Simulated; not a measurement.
# Ti3In: parallel and opposed starts, part 2 of 2

Wanted: the moments of Ti3In and the energy of each order that was tried.

Plane-wave spin-polarised DFT; first run at LDA; each input names its own settings.

So far. Step 2 (Run 1 (ferro +++)): The run ends ferromagnetic, with moments up to 0.457 μB; some typed moments fell under 0.15 μB. Step 3 (Run 2 (antiferro q=(0,1/2,1/2) +−+−+−)): The run ends non-magnetic by the rule used here (no moment over 0.15 μB; the largest is 0.000), 0.469 meV an atom above the first run in free energy.

## 4. Run 3 (antiferro q=(0,0,1/2) +−+−+−)

Level of this step: LDA; plane-wave spin-polarised DFT, collinear, default PAW files, self-consistent single point.

The density is converged from the given moments; the state reached depends on that start.

The cell is doubled to 8 atoms to hold this order.

This run holds the same structure in another cell (b 9.393 → 4.697 Å, c 8.135 → 9.393 Å, α 30.0 → 60.0°, β 54.7 → 60.0°).

input.yaml

```yaml
crystal:
  lattice:
    - [0.0, 3.321058, 3.321058]
    - [3.321058, 0.0, 3.321058]
    - [6.642116, 6.642116, 0.0]
  atoms:
    - { symbol: Ti, position: [0.75, 0.75, 0.375], spin: 1.0 }
    - { symbol: Ti, position: [0.75, 0.75, 0.875], spin: -1.0 }
    - { symbol: Ti, position: [0.0, 0.0, 0.0], spin: 1.0 }
    - { symbol: Ti, position: [0.0, 0.0, 0.5], spin: -1.0 }
    - { symbol: Ti, position: [0.25, 0.25, 0.125], spin: 1.0 }
    - { symbol: Ti, position: [0.25, 0.25, 0.625], spin: -1.0 }
    - { symbol: In, position: [0.5, 0.5, 0.25] }
    - { symbol: In, position: [0.5, 0.5, 0.75] }
magnetization:
  spin_polarized: true
kpoints:
  mp_grid: { grid: [10, 10, 5] }
hamiltonian:
  xc: lda
scf:
  occupations: { method: fermi_dirac, width: 0.1 }
checkpoint:
  write: ground.run
  compress: false
  write_wavefunctions: false
  write_every: 100000
```

On the command line:

```
$ dft run input.yaml --threads 2 --pin off --max-ram 5120MiB --backend cpu --events-out ev --progress --plain --runs-dir out
```

Numbers of over 12 decimals in the logs are rounded to 6 here.

The log of the run:

```text
[...]
Crystal: 8 atoms, lattice volume = 146.517 Å³
Basis set: ecut = 420 eV, 2917 PW (Γ)
Bands: 63, of which v1, the nominal top of the filled ones, is band 49 counted from 1 (48 counted from 0)
Symmetry: 6 space group operations
[...]
k-points: 58 of 500 (time reversal used)
[...]
Starting moments: Σ|m| = 6 μB on 6 of 8 sites
[...]
k-point 0 ↑: bands = [... 45 lower, 12.4765, 12.4765, 12.8681, 12.8681, 12.8681, 12.9052, 12.9052, 13.7136, ... 10 higher]
  k-point 1 ↑: bands = [... 45 lower, 12.4446, 12.4446, 12.8159, 12.8375, 12.8375, 12.8412, 12.8412, 13.7948, ... 10 higher]
  k-point 2 ↑: bands = [... 45 lower, 12.2952, 12.4402, 12.6392, 12.7570, 12.7570, 12.7824, 12.7824, 13.9934, ... 10 higher]
  k-point 57 ↓: bands = [... 45 lower, 12.4900, 12.5361, 12.8897, 12.9100, 12.9659, 13.0878, 13.4846, 13.5150, ... 10 higher]
[key lines of the parts left out:]
SCF converged after 17 iterations
Magnetization: 0.0000 μB (49.0000 up, 49.0000 down)
Free energy (F): -25616.638610 eV
Fermi energy:    12.824920 eV
```

The job ended after 3 min (2 threads of Arm Neoverse V2, shared host; peak memory 1.1 GiB).

The site moment vanishes on all atoms.

The run ends non-magnetic by the rule used here (no moment over 0.15 μB; the largest is 0.000), 0.469 meV an atom above the first run in free energy.

## 5. Order 4, typed as antiferro q=(0,0,1/2) +−+−−+

A self-consistent run from these starting moments shows which magnetic state they lead to.

The cell is doubled to 8 atoms to hold this order.

input.yaml, as its differences from that of step 4:

```diff
@@ -10,4 +10,4 @@
     - { symbol: Ti, position: [0.0, 0.0, 0.5], spin: -1.0 }
-    - { symbol: Ti, position: [0.25, 0.25, 0.125], spin: 1.0 }
-    - { symbol: Ti, position: [0.25, 0.25, 0.625], spin: -1.0 }
+    - { symbol: Ti, position: [0.25, 0.25, 0.125], spin: -1.0 }
+    - { symbol: Ti, position: [0.25, 0.25, 0.625], spin: 1.0 }
     - { symbol: In, position: [0.5, 0.5, 0.25] }
```

The log of the run:

```text
[...]
Crystal: 8 atoms, lattice volume = 146.517 Å³
Basis set: ecut = 420 eV, 2917 PW (Γ)
Bands: 63, of which v1, the nominal top of the filled ones, is band 49 counted from 1 (48 counted from 0)
Symmetry: 12 space group operations
[...]
k-points: 58 of 500
[...]
Starting moments: Σ|m| = 6 μB on 6 of 8 sites
[...]
k-point 0 ↑: bands = [... 45 lower, 12.4765, 12.4765, 12.8681, 12.8681, 12.8681, 12.9052, 12.9052, 13.7136, ... 10 higher]
  k-point 1 ↑: bands = [... 45 lower, 12.4446, 12.4446, 12.8159, 12.8375, 12.8375, 12.8412, 12.8412, 13.7948, ... 10 higher]
  k-point 2 ↑: bands = [... 45 lower, 12.2952, 12.4402, 12.6392, 12.7570, 12.7570, 12.7824, 12.7824, 13.9934, ... 10 higher]
  k-point 57 ↓: bands = [... 45 lower, 12.4900, 12.5361, 12.8897, 12.9100, 12.9659, 13.0878, 13.4846, 13.5150, ... 10 higher]
[key lines of the parts left out:]
SCF converged after 16 iterations
Magnetization: 0.0000 μB (49.0000 up, 49.0000 down)
Free energy (F): -25616.638610 eV
Fermi energy:    12.824920 eV
```

Wall time 1.8 min (2 threads); peak memory 1.2 GiB.

The run ends non-magnetic by the rule used here (no moment over 0.15 μB; the largest is 0.000), 0.469 meV an atom above the first run in free energy.

## 6. Order 5, typed as antiferro q=(0,0,1/2) +−−+−+

This order needs a doubled cell of 8 atoms.

input.yaml, as its differences from that of step 5:

```diff
@@ -8,4 +8,4 @@
     - { symbol: Ti, position: [0.75, 0.75, 0.875], spin: -1.0 }
-    - { symbol: Ti, position: [0.0, 0.0, 0.0], spin: 1.0 }
-    - { symbol: Ti, position: [0.0, 0.0, 0.5], spin: -1.0 }
+    - { symbol: Ti, position: [0.0, 0.0, 0.0], spin: -1.0 }
+    - { symbol: Ti, position: [0.0, 0.0, 0.5], spin: 1.0 }
     - { symbol: Ti, position: [0.25, 0.25, 0.125], spin: -1.0 }
```

The log of the run:

```text
[...]
Crystal: 8 atoms, lattice volume = 146.517 Å³
Basis set: ecut = 420 eV, 2917 PW (Γ)
Bands: 63, of which v1, the nominal top of the filled ones, is band 49 counted from 1 (48 counted from 0)
Symmetry: 12 space group operations
[...]
k-points: 58 of 500
[...]
Starting moments: Σ|m| = 6 μB on 6 of 8 sites
[...]
k-point 0 ↑: bands = [... 45 lower, 12.4765, 12.4765, 12.8681, 12.8681, 12.8681, 12.9052, 12.9052, 13.7136, ... 10 higher]
  k-point 1 ↑: bands = [... 45 lower, 12.4446, 12.4446, 12.8158, 12.8375, 12.8375, 12.8412, 12.8412, 13.7948, ... 10 higher]
  k-point 2 ↑: bands = [... 45 lower, 12.2952, 12.4402, 12.6392, 12.7570, 12.7570, 12.7824, 12.7824, 13.9934, ... 10 higher]
  k-point 57 ↓: bands = [... 45 lower, 12.4900, 12.5361, 12.8897, 12.9100, 12.9659, 13.0879, 13.4846, 13.5150, ... 10 higher]
[key lines of the parts left out:]
SCF converged after 15 iterations
Magnetization: 0.0000 μB (49.0000 up, 49.0000 down)
Free energy (F): -25616.638610 eV
Fermi energy:    12.824913 eV
```

It took 96 s on 2 threads; peak memory 1.2 GiB; 3.1 min of CPU time.

The run ends non-magnetic by the rule used here (no moment over 0.15 μB; the largest is 0.000), 0.469 meV an atom above the first run in free energy.

## 7. Energies of the orders

Lowest of the starts tried; no proof of the ground state; «order kept» is no where a typed moment turned over or fell under 0.15 μB. Ranking, by row:

```csv
typed order,final state,order kept,energy over the lowest (meV an atom),energy (meV a magnetic atom),largest moment (μB),net moment (μB a cell),atoms
ferro +++,ferromagnetic,no,0,0,0.457,0.867,4
"antiferro q=(0,1/2,1/2) +-+-+-",non-magnetic,no,0.469,0.625,0,0,8
"antiferro q=(0,0,1/2) +-+--+",non-magnetic,no,0.469,0.625,0,0,8
"antiferro q=(0,0,1/2) +-+-+-",non-magnetic,no,0.469,0.625,0,0,8
"antiferro q=(0,0,1/2) +--+-+",non-magnetic,no,0.469,0.625,0,0,8
```

## 8. Summary of results

- lowest state found: ferromagnetic (typed ferro +++)
- largest site moment in that state: 0.457 μB
- net moment a cell in that state: 0.87 μB
- next state: non-magnetic, 0.625 meV a magnetic atom higher

Of the runs that finished, the ferromagnetic state from the start «ferro +++» lies lowest, with moments up to 0.457 μB, 0.62 meV a magnetic atom below the next, a non-magnetic state. That difference is the free energy gained by forming the moments at this smearing; at zero width it is larger. These are free energies at a smearing of 0.1 eV; extrapolated to zero width the step to the next state is 3.67 meV a magnetic atom.

Caveats: Only free energies at a smearing of 0.1 eV are compared; with states at the Fermi level the differences shift at zero width. Only 2 distinct end states were reached, which is no proof of the ground state: further patterns and wavevectors are not in the ranking. The cell is a computed entry of a database, at its computed volume; whether it is the phase that this substance takes at low temperature was not checked, so the results belong to this structure alone.

[Logs and program files are shortened in this print: banners, set-up blocks, solver, clock and traceback lines can be left out without a mark of their own.]

[Logs are printed without paths, hosts, clocks, repeated set-up lines and the standing remarks that a program may print on its own settings, such as how far it seeks lower states.]

[Hosts, paths, dates, database ids (printed as entryN), source tags and the programs' standing remarks are cut or masked in the printed files.]

[Where a cell is said to come from a database of computed structures, the database is the Materials Project.]
